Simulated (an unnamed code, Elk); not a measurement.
# HfS2 (model structure) sheet: optical absorption

Aim: how much light one layer of HfS2 (model structure) absorbs, and at which energies. The structure is a model built here, which may or may not match a known phase. The cell is first relaxed with the unnamed code.

Program: Elk 11.2.3 (patched build). Level of theory: DFT, PBE, all-electron APW+lo, Dirac cores, scalar-relativistic bands, independent-particle optical response without local fields. Results are calculated unless marked as measured.

## (1) The starting structure

The cell holds 3 atoms: 1 Hf and 2 S. Its edges and angles: a = 3.551 Å, b = 3.551 Å, c = 29.611 Å, α = 90.0°, β = 90.0°, γ = 120.0°. All Ti replaced by Hf in a single layer of TiS2. Vacuum lies along c. The height across the vacuum is the one that the program set for its solve, not the one typed.

## (2) Relaxation

The structure was built or cut out here, so it is relaxed before any spectrum is computed.

This step: DFT, PBE, plane-wave PAW, default files, scalar-relativistic, relaxation (unnamed code).

Input file input.yaml:

```yaml
crystal:
  lattice:
    - [3.5507349665, 2.9e-09, 0.0]
    - [-1.7753674857, 3.0750266816, 0.0]
    - [0.0, 0.0, 18.80316428]
  atoms:
    - { symbol: Hf, position: [0.0, 0.0, 0.50009571] }
    - { symbol: S, position: [0.6666666667, 0.3333333333, 0.57725939] }
    - { symbol: S, position: [0.3333333333, 0.6666666667, 0.42274061] }
  periodic: [true, true, false]
kpoints:
  mp_grid: { grid: [7, 7, 1] }
scf:
  occupations: { method: fermi_dirac, width: 0.05 }
hamiltonian:
  xc: pbe
output:
  forces: true
  stress: true
relax:
  f_tol: 0.02
  max_steps: 50
  cell: {}
```

Command:

```console
$ dft run input.yaml --threads 2 --pin off --max-ram 5120MiB --backend cpu --events-out ev --progress --plain --runs-dir out
```

Numbers of over 12 decimals in the logs are rounded to 6 here.

What it wrote:

```text
Warning: crystal.periodic: the lattice vector that does not repeat stood 0.000° off the slab's normal, 18.803 Å along it as the deck builds it. The run solves the slab on a vector along the normal, 29.611 Å long, with every atom where it was (on the deck's vector they left 15.90 Å outside them, and the widest stretch free of ions among them is 1.45 Å). A fractional position that the run reports is one of the run's ce [...]
crystal.periodic: the lattice vector that does not repeat stood 0.000° off the slab's normal, 18.803 Å along it as the deck builds it. The run solves the slab on a vector along the normal, 29.611 Å long, with every atom where it was (on the deck's vector they left 15.90 Å outside them, and the widest stretch free of ions among them is 1.45 Å). A fractional position that the run reports is one of the run's cell, which [...]
Engine: dft, x86_64-unknown-linux-gnu
Pseudopotentials: kind: paw
Pseudopotential: Hf, paw, valence charge 26, recommended cutoff 420 eV (normal), Hf.paw
Pseudopotential: S, paw, valence charge 6, recommended cutoff 420 eV (normal), S.paw
Functional definition: PBE
  parameter kappa = 0.804
  parameter beta = 0.066725
  exchange = pbe_x(kappa = kappa, mu = beta*pi^2/3)
  correlation = pbe_c(beta = beta)
Crystal: 3 atoms, lattice volume = 323.310 Å³
Basis set: ecut = 420 eV, 6273 PW (Γ), exchange–correlation on 48×48×400 points (8 copies of the dense FFT grid, shifted against one another)
Bands: 23, of which v1, the nominal top of the filled ones, is band 19 counted from 1 (18 counted from 0)
Symmetry: 6 space group operations
Space group: P3m1 (ITA 156), of the structure as read, at distance tolerance 6.9e-5 Å
k-points: 8 of 49 (time reversal used)
Non-local potential: Hf, projectors of the file, l = 0: 3, l = 1: 2, l = 2: 2, l = 3: 3
Non-local potential: S, projectors of the file, l = 0: 2, l = 1: 2, l = 2: 2
PAW form: soft (Blöchl's): semilocal exchange-correlation on the pseudo side does not see the compensation charge
PAW one-centre angular grid: Hf, 590 points (default); XC on 64 Gauss nodes
PAW one-centre angular grid: S, 110 points (default); XC on 64 Gauss nodes
Initial density: superposition of atomic densities (neutral atoms: chi_scale 0, normalization atom), corrected by the library's trained network
Initial wavefunctions: pseudopotential atomic-orbital guess
Functional: x = pbe(κ = 0.804, μ = 0.219515), c = pbe(β = 0.066725)
SCF iter   1: F=—  HF=-17530.124998 eV  |F-HF|=—  |Δ(HF+E_count)|=         —  Δρ=7.02e-4  dr2=3.28e-3  ethr=1.77e-3  ⟨swp⟩=13.4  Hψ=1389  notcnv=0
preconditioner: auto → none  [insulator: Δε(μ)=1.087 eV  Ē_g=11.772 eV  σ=0.050 eV  W_gap=1.00  n_scr=16 (ndim 8)  ℏωp=11.3 eV  f_vac=0.782  D(μ)=0.00/eV (n_scr^D=0)  ε∞_Penn≈1.9]
SCF iter   2: F=—  HF=-17530.125781 eV  |F-HF|=—  |Δ(HF+E_count)|=   7.82e-4  Δρ=6.19e-4  dr2=3.85e-3  ethr=8.64e-6  ⟨swp⟩=4.0  Hψ=661  notcnv=0
SCF iter   3: F=—  HF=-17530.125226 eV  |F-HF|=—  |Δ(HF+E_count)|=   5.55e-4  Δρ=2.43e-4  dr2=1.82e-4  ethr=8.64e-6  ⟨swp⟩=2.5  Hψ=244  notcnv=0
SCF iter   4: F=—  HF=-17530.125575 eV  |F-HF|=—  |Δ(HF+E_count)|=   3.50e-4  Δρ=9.60e-5  dr2=1.14e-4  ethr=4.78e-7  ⟨swp⟩=3.0  Hψ=328  notcnv=0
SCF iter   5: F=—  HF=-17530.125694 eV  |F-HF|=—  |Δ(HF+E_count)|=   1.19e-4  Δρ=1.07e-4  dr2=3.87e-4  ethr=3.00e-7  ⟨swp⟩=3.4  Hψ=360  notcnv=0  recentre
SCF iter   6: F=—  HF=-17530.125679 eV  |F-HF|=—  |Δ(HF+E_count)|=   1.53e-5  Δρ=2.20e-5  dr2=1.45e-6  ethr=3.00e-7  ⟨swp⟩=2.8  Hψ=274  notcnv=0
SCF iter   7: F=—  HF=-17530.125616 eV  |F-HF|=—  |Δ(HF+E_count)|=   6.34e-5  Δρ=8.13e-6  dr2=5.15e-7  ethr=3.83e-9  ⟨swp⟩=4.0  Hψ=513  notcnv=0
SCF iter   8: F=—  HF=-17530.125616 eV  |F-HF|=—  |Δ(HF+E_count)|=   1.93e-7  Δρ=3.62e-6  dr2=1.38e-7  ethr=1.36e-9  ⟨swp⟩=2.6  Hψ=362  notcnv=0
SCF iter   9: F=-17530.125616 eV  HF=-17530.125616 eV  |F-HF|=7.06e-9  |Δ(HF+E_count)|=   3.90e-8  Δρ=9.45e-7  dr2=6.54e-9  ethr=2.63e-10  ⟨swp⟩=6.9  Hψ=895  notcnv=0
SCF 1 converged in 9 iterations: F = -17530.125616 eV  dr2 = 6.54e-9
  greatest PAW one-centre occupation: 0.999 electrons in one spin orbital (limit 2), on the Hf atom at site 0 (counted from 0), in its partial waves of l = 0
relax step   1: F+E_penalty+E_count = -17530.12561567 eV  Δ(F+E_penalty+E_count) = +0.000e0 eV  max|allowed force component| = 5.134e-1 eV/Å  Δτ_max = 0.0000 Å  P = +4.163 N/m  Ω = 323.310 Å³  fix = [c, alpha, beta]  reactions: c +0.000 N/m  (9 SCF iters, dr2 threshold 1.00e-7 eV, accepted)
Crystal: 3 atoms, lattice volume = 341.238 Å³
Basis set: ecut = 420 eV, 6543 PW (Γ), exchange–correlation on 48×48×400 points (8 copies of the dense FFT grid, shifted against one another)
Initial density: handed on by an earlier stage of this run
Initial wavefunctions: those handed on with the density
iter 1 solved again at ethr=1.74e-4 eV; its pass at ethr=3.10e-3 eV (dr2=6.63e-2 eV) is discarded
SCF iter   1: F=—  HF=-17530.211612 eV  |F-HF|=—  |Δ(HF+E_count)|=         —  Δρ=2.05e-3  dr2=6.84e-2  ethr=1.74e-4  ⟨swp⟩=2.4  Hψ=1377  notcnv=0
preconditioner: auto → none  [insulator: Δε(μ)=1.321 eV  Ē_g=11.657 eV  σ=0.050 eV  W_gap=1.00  n_scr=16 (ndim 8)  ℏωp=11.0 eV  f_vac=0.782  D(μ)=0.00/eV (n_scr^D=0)  ε∞_Penn≈1.9]
SCF iter   2: F=—  HF=-17530.214715 eV  |F-HF|=—  |Δ(HF+E_count)|=   3.10e-3  Δρ=2.44e-3  dr2=8.79e-2  ethr=1.74e-4  ⟨swp⟩=4.4  Hψ=417  notcnv=0
SCF iter   3: F=—  HF=-17530.196632 eV  |F-HF|=—  |Δ(HF+E_count)|=   1.81e-2  Δρ=4.05e-4  dr2=9.30e-4  ethr=1.74e-4  ⟨swp⟩=3.1  Hψ=320  notcnv=0
SCF iter   4: F=—  HF=-17530.197236 eV  |F-HF|=—  |Δ(HF+E_count)|=   6.04e-4  Δρ=3.99e-4  dr2=4.93e-3  ethr=2.45e-6  ⟨swp⟩=3.5  Hψ=477  notcnv=0
SCF iter   5: F=—  HF=-17530.196697 eV  |F-HF|=—  |Δ(HF+E_count)|=   5.40e-4  Δρ=1.34e-4  dr2=1.26e-4  ethr=2.45e-6  ⟨swp⟩=3.4  Hψ=298  notcnv=0
SCF iter   6: F=—  HF=-17530.196677 eV  |F-HF|=—  |Δ(HF+E_count)|=   1.94e-5  Δρ=3.72e-5  dr2=4.55e-6  ethr=3.31e-7  ⟨swp⟩=3.2  Hψ=399  notcnv=0
SCF iter   7: F=—  HF=-17530.196676 eV  |F-HF|=—  |Δ(HF+E_count)|=   1.19e-6  Δρ=1.71e-5  dr2=4.43e-7  ethr=1.20e-8  ⟨swp⟩=3.0  Hψ=414  notcnv=0
SCF iter   8: F=-17530.196676 eV  HF=-17530.196676 eV  |F-HF|=4.71e-8  |Δ(HF+E_count)|=   9.00e-8  Δρ=6.30e-6  dr2=7.87e-8  ethr=7.89e-10  ⟨swp⟩=6.8  Hψ=960  notcnv=0
SCF 2 converged in 8 iterations: F = -17530.196676 eV  dr2 = 7.87e-8
relax step   2: F+E_penalty+E_count = -17530.19667629 eV  Δ(F+E_penalty+E_count) = -7.106e-2 eV  max|allowed force component| = 2.264e-1 eV/Å  Δτ_max = 0.0151 Å  P = -0.357 N/m  Ω = 341.238 Å³  energy of the carried Pulay correction = -5.380e-4 eV  fix = [c, alpha, beta]  reactions: c -0.000 N/m  (8 SCF iters, dr2 threshold 3.00e-7 eV, accepted)
Crystal: 3 atoms, lattice volume = 345.129 Å³
Basis set: ecut = 420 eV, 6711 PW (Γ), exchange–correlation on 48×48×400 points (8 copies of the dense FFT grid, shifted against one another)
iter 1 solved again at ethr=1.54e-5 eV; its pass at ethr=3.10e-3 eV (dr2=5.85e-3 eV) is discarded
SCF iter   1: F=—  HF=-17530.199905 eV  |F-HF|=—  |Δ(HF+E_count)|=         —  Δρ=8.58e-4  dr2=6.25e-3  ethr=1.54e-5  ⟨swp⟩=3.2  Hψ=1368  notcnv=0
preconditioner: auto → none  [insulator: Δε(μ)=1.396 eV  Ē_g=11.673 eV  σ=0.050 eV  W_gap=1.00  n_scr=16 (ndim 8)  ℏωp=10.9 eV  f_vac=0.784  D(μ)=0.00/eV (n_scr^D=0)  ε∞_Penn≈1.9]
SCF iter   2: F=—  HF=-17530.199684 eV  |F-HF|=—  |Δ(HF+E_count)|=   2.21e-4  Δρ=6.64e-4  dr2=5.70e-3  ethr=1.54e-5  ⟨swp⟩=3.2  Hψ=413  notcnv=0
SCF iter   3: F=—  HF=-17530.198467 eV  |F-HF|=—  |Δ(HF+E_count)|=   1.22e-3  Δρ=2.60e-4  dr2=2.47e-4  ethr=1.50e-5  ⟨swp⟩=2.4  Hψ=256  notcnv=0
SCF iter   4: F=—  HF=-17530.198585 eV  |F-HF|=—  |Δ(HF+E_count)|=   1.18e-4  Δρ=1.43e-4  dr2=5.79e-4  ethr=6.51e-7  ⟨swp⟩=3.4  Hψ=370  notcnv=0
SCF iter   5: F=—  HF=-17530.198516 eV  |F-HF|=—  |Δ(HF+E_count)|=   6.91e-5  Δρ=5.18e-5  dr2=9.73e-6  ethr=6.51e-7  ⟨swp⟩=2.6  Hψ=249  notcnv=0
SCF iter   6: F=—  HF=-17530.198517 eV  |F-HF|=—  |Δ(HF+E_count)|=   1.35e-6  Δρ=2.53e-5  dr2=2.56e-6  ethr=2.56e-8  ⟨swp⟩=3.2  Hψ=434  notcnv=0
SCF iter   7: F=—  HF=-17530.198514 eV  |F-HF|=—  |Δ(HF+E_count)|=   2.65e-6  Δρ=7.52e-6  dr2=2.49e-7  ethr=7.89e-10  ⟨swp⟩=5.4  Hψ=1216  notcnv=0
SCF iter   8: F=-17530.198514 eV  HF=-17530.198514 eV  |F-HF|=2.70e-9  |Δ(HF+E_count)|=   2.22e-7  Δρ=1.20e-6  dr2=4.01e-9  ethr=6.54e-10  ⟨swp⟩=5.5  Hψ=797  notcnv=0
SCF 3 converged in 8 iterations: F = -17530.198514 eV  dr2 = 4.01e-9
relax step   3: F+E_penalty+E_count = -17530.19851426 eV  Δ(F+E_penalty+E_count) = -1.838e-3 eV  max|allowed force component| = 1.215e-1 eV/Å  Δτ_max = 0.0392 Å  P = -0.111 N/m  Ω = 345.129 Å³  energy of the carried Pulay correction = -6.509e-4 eV  fix = [c, alpha, beta]  reactions: c -0.000 N/m  (8 SCF iters, dr2 threshold 3.00e-7 eV, accepted)
[...]
relax step   4: F+E_penalty+E_count = -17530.20105664 eV  Δ(F+E_penalty+E_count) = -2.542e-3 eV  max|allowed force component| = 1.141e-3 eV/Å  Δτ_max = 0.0172 Å  P = -0.024 N/m  Ω = 342.405 Å³  energy of the carried Pulay correction = -5.720e-4 eV  fix = [c, alpha, beta]  reactions: c -0.000 N/m  (7 SCF iters, dr2 threshold 3.00e-7 eV, accepted)
Basis set: ecut = 420 eV, 6591 PW (Γ), exchange–correlation on 50×50×400 points (8 copies of the dense FFT grid, shifted against one another)
Initial wavefunctions: pseudopotential atomic-orbital guess (no wavefunctions were taken with the density)
iter 1 solved again at ethr=6.44e-8 eV; its pass at ethr=3.10e-3 eV (dr2=2.45e-5 eV) is discarded
SCF iter   1: F=—  HF=-17530.201679 eV  |F-HF|=—  |Δ(HF+E_count)|=         —  Δρ=2.65e-5  dr2=3.66e-7  ethr=6.44e-8  ⟨swp⟩=6.6  Hψ=2301  notcnv=0
preconditioner: auto → none  [insulator: Δε(μ)=1.345 eV  Ē_g=11.672 eV  σ=0.050 eV  W_gap=1.00  n_scr=16 (ndim 8)  ℏωp=11.0 eV  f_vac=0.782  D(μ)=0.00/eV (n_scr^D=0)  ε∞_Penn≈1.9]
SCF iter   2: F=—  HF=-17530.201655 eV  |F-HF|=—  |Δ(HF+E_count)|=   2.42e-5  Δρ=1.63e-5  dr2=8.60e-7  ethr=9.63e-10  ⟨swp⟩=4.1  Hψ=536  notcnv=0
SCF iter   3: F=—  HF=-17530.201657 eV  |F-HF|=—  |Δ(HF+E_count)|=   1.34e-6  Δρ=1.13e-5  dr2=1.94e-6  ethr=9.63e-10  ⟨swp⟩=2.9  Hψ=378  notcnv=0
SCF iter   4: F=—  HF=-17530.201657 eV  |F-HF|=—  |Δ(HF+E_count)|=   3.20e-7  Δρ=6.68e-6  dr2=7.32e-8  ethr=9.63e-10  ⟨swp⟩=3.1  Hψ=309  notcnv=0
SCF iter   5: F=—  HF=-17530.201657 eV  |F-HF|=—  |Δ(HF+E_count)|=   5.51e-7  Δρ=3.83e-6  dr2=3.34e-8  ethr=1.93e-10  ⟨swp⟩=3.1  Hψ=349  notcnv=0
SCF iter   6: F=—  HF=-17530.201658 eV  |F-HF|=—  |Δ(HF+E_count)|=   3.26e-7  Δρ=1.52e-6  dr2=1.59e-9  ethr=8.79e-11  ⟨swp⟩=3.0  Hψ=327  notcnv=0
SCF iter   7: F=—  HF=-17530.201658 eV  |F-HF|=—  |Δ(HF+E_count)|=   1.08e-7  Δρ=3.85e-7  dr2=1.30e-10  ethr=4.19e-12  ⟨swp⟩=2.9  Hψ=377  notcnv=0
SCF iter   8: F=-17530.201658 eV  HF=-17530.201658 eV  |F-HF|=7.06e-10  |Δ(HF+E_count)|=   1.43e-8  Δρ=6.15e-8  dr2=4.21e-12  ethr=1.00e-12  ⟨swp⟩=8.2  Hψ=1473  notcnv=0
SCF 5 converged in 8 iterations: F = -17530.201658 eV  dr2 = 4.21e-12
relax step   5: F+E_penalty+E_count = -17530.20165794 eV  Δ(F+E_penalty+E_count) = -6.013e-4 eV  max|allowed force component| = 1.401e-3 eV/Å  Δτ_max = 0.0000 Å  P = -0.022 N/m  Ω = 342.405 Å³  fix = [c, alpha, beta]  reactions: c -0.000 N/m  stress off target by 2.20e-2 N/m on what of the cell is left free  SCF on the basis re-selected at this cell (its energy is not comparable with the rows above)  (8 SCF iters)
basis re-selected at this cell: Δ(F+E_penalty+E_count) = -6.013e-4 eV, ΔP = +0.002 N/m vs the last step (what re-selecting the basis moved, of the pressure what is left beyond the Pulay correction that the steps carried, after the strain that the cell walked since its last selection, with what the two solves' SCF thresholds leave and, on support functions, any second-order correction that the steps lacked; it is no measure of the basis error at this ecutwfc). The dense FFT grid was sized anew with the basis: this SCF ran on 25×25×200 points, the steps before it on 24×24×200, so part of this shift can come from that change (see relax.cell in the input reference). [rest of the remark cut]
SCF converged after 8 iterations
Free energy (F): -17530.201658 eV
Harris-Foulkes:  -17530.201658 eV  (|F-HF|=7.06e-10)
Internal energy: -17530.201658 eV  (E = F + TS)
E sigma→0 (E₀):  -17530.201658 eV
Entropy (-TS):   -0.000000 eV (-0.000 meV/atom)
Fermi energy:    -5.764047 eV
--- Per-component energies (eV) ---
  E_band       = -791.644510
  E_kinetic    = 632.977060
  E_local      = -77656.204211  (includes V_loc(G=0)·N_el)
  E_nonlocal   = -1187.019840
  E_hartree    = 38221.486823
  E_xc         = -493.539951
  E_vxc        = -440.009993  (∫ρ·V_xc dr)
  E_paw        = -8127.181563  (= ΣΔE_a)
  E_vpaw       = 1415.638938  (= ΣTr[D̂ρ^β])
  E_aug_tail   = 0.000002  (compensation charges beyond the density's cutoff)
  E_ewald      = 31079.280022
  E_smearing   = -0.000000  (= −TS)
  E_closure    = 0.000000  (closes the sum)
  Σ components = -17530.201658   (vs F -17530.201658, Δ=0.00e0)
--- Forces (eV/Å), atoms counted from 1 ---
  atom   1  Hf     0.00000000    -0.00000000     0.00058437
  atom   2  S     -0.00000000     0.00000000    -0.00140099
  atom   3  S      0.00000000    -0.00000000     0.00081675
  max |Σ_I F_I| component: 1.26e-7 eV/Å
--- 2D stress c σ (N/m, compression-positive) ---
       -0.022001      -0.000000      -0.000000
       -0.000000      -0.022001      -0.000000
       -0.000000      -0.000000      -0.000000
  P = ½ c Tr σ = -0.0220 N/m
--- Relaxed structure (4 steps of the walk, 4 accepted, 1 SCFs on fresh bases) ---
  F+E_penalty+E_count = -17530.20165794 eV   max|allowed force component| = 1.401e-3 eV/Å   (the final SCF, on the basis selected at the relaxed cell)
  cell:  # Å, volume = 342.4050 Å³
    - [3.654088, 2.9478870404420775e-9, 0]
    - [-1.827044, 3.164533, 0]
    - [0, 0, 29.610884]
  atoms:
    - { symbol: Hf, position: [0, 0, 0.317524] }
    - { symbol: S, position: [0.666667, 0.333333, 0.366327] }
    - { symbol: S, position: [0.333333, 0.666667, 0.268723] }
```

The job ended after 12 s (2 threads of Intel Xeon Platinum 8488C (Sapphire Rapids), shared host; peak memory 0.53 GiB).

With the open boundary the program solves in a cell lengthened to 29.6 Å along the normal; volumes below are of that cell.

Relaxation path:

| step | energy less that of the first step (eV) | largest force component (eV/Å) | volume (Å³) |
| --- | --- | --- | --- |
| 1 | 0.0000 | 0.5134 | 323.31 |
| 2 | -0.0711 | 0.2264 | 341.24 |
| 3 | -0.0729 | 0.1215 | 345.13 |
| 4 | -0.0754 | 0.0011 | 342.40 |
| 5* | -0.0760 | 0.0014 | 342.40 |

Relaxation steps marked * repeat the geometry before them on a plane-wave basis chosen anew for their cell, so energy and pressure can jump there.

Forces are held to the 6 operations that the run works with; a distortion that breaks them can't arise in this run.

| cell as run | before | after | change |
| --- | --- | --- | --- |
| a (Å) | 3.551 | 3.654 | +2.9 % |
| b (Å) | 3.551 | 3.654 | +2.9 % |

The relaxed structure:

```
Hf S
1.0
     3.65409    0.00000    0.00000
    -1.82704    3.16453    0.00000
     0.00000    0.00000   29.61088
Hf S
1 2
Cartesian
  0.0000 0.0000 9.4022
  1.8270 1.0548 10.8473
  0.0000 2.1097 7.9571
```

The relaxation ends with a largest force component of 0.0014 eV/Å.

[end of part 1 of 2]

[Machine, clock and banner lines and Python warnings are left out of the logs.]

[Logs are printed without paths, hosts, clocks, repeated set-up lines and the standing remarks that a program may print on its own settings, such as how far it seeks lower states.]

[Hosts, paths, dates, database ids (printed as entryN), source tags and the programs' standing remarks are cut or masked in the printed files.]
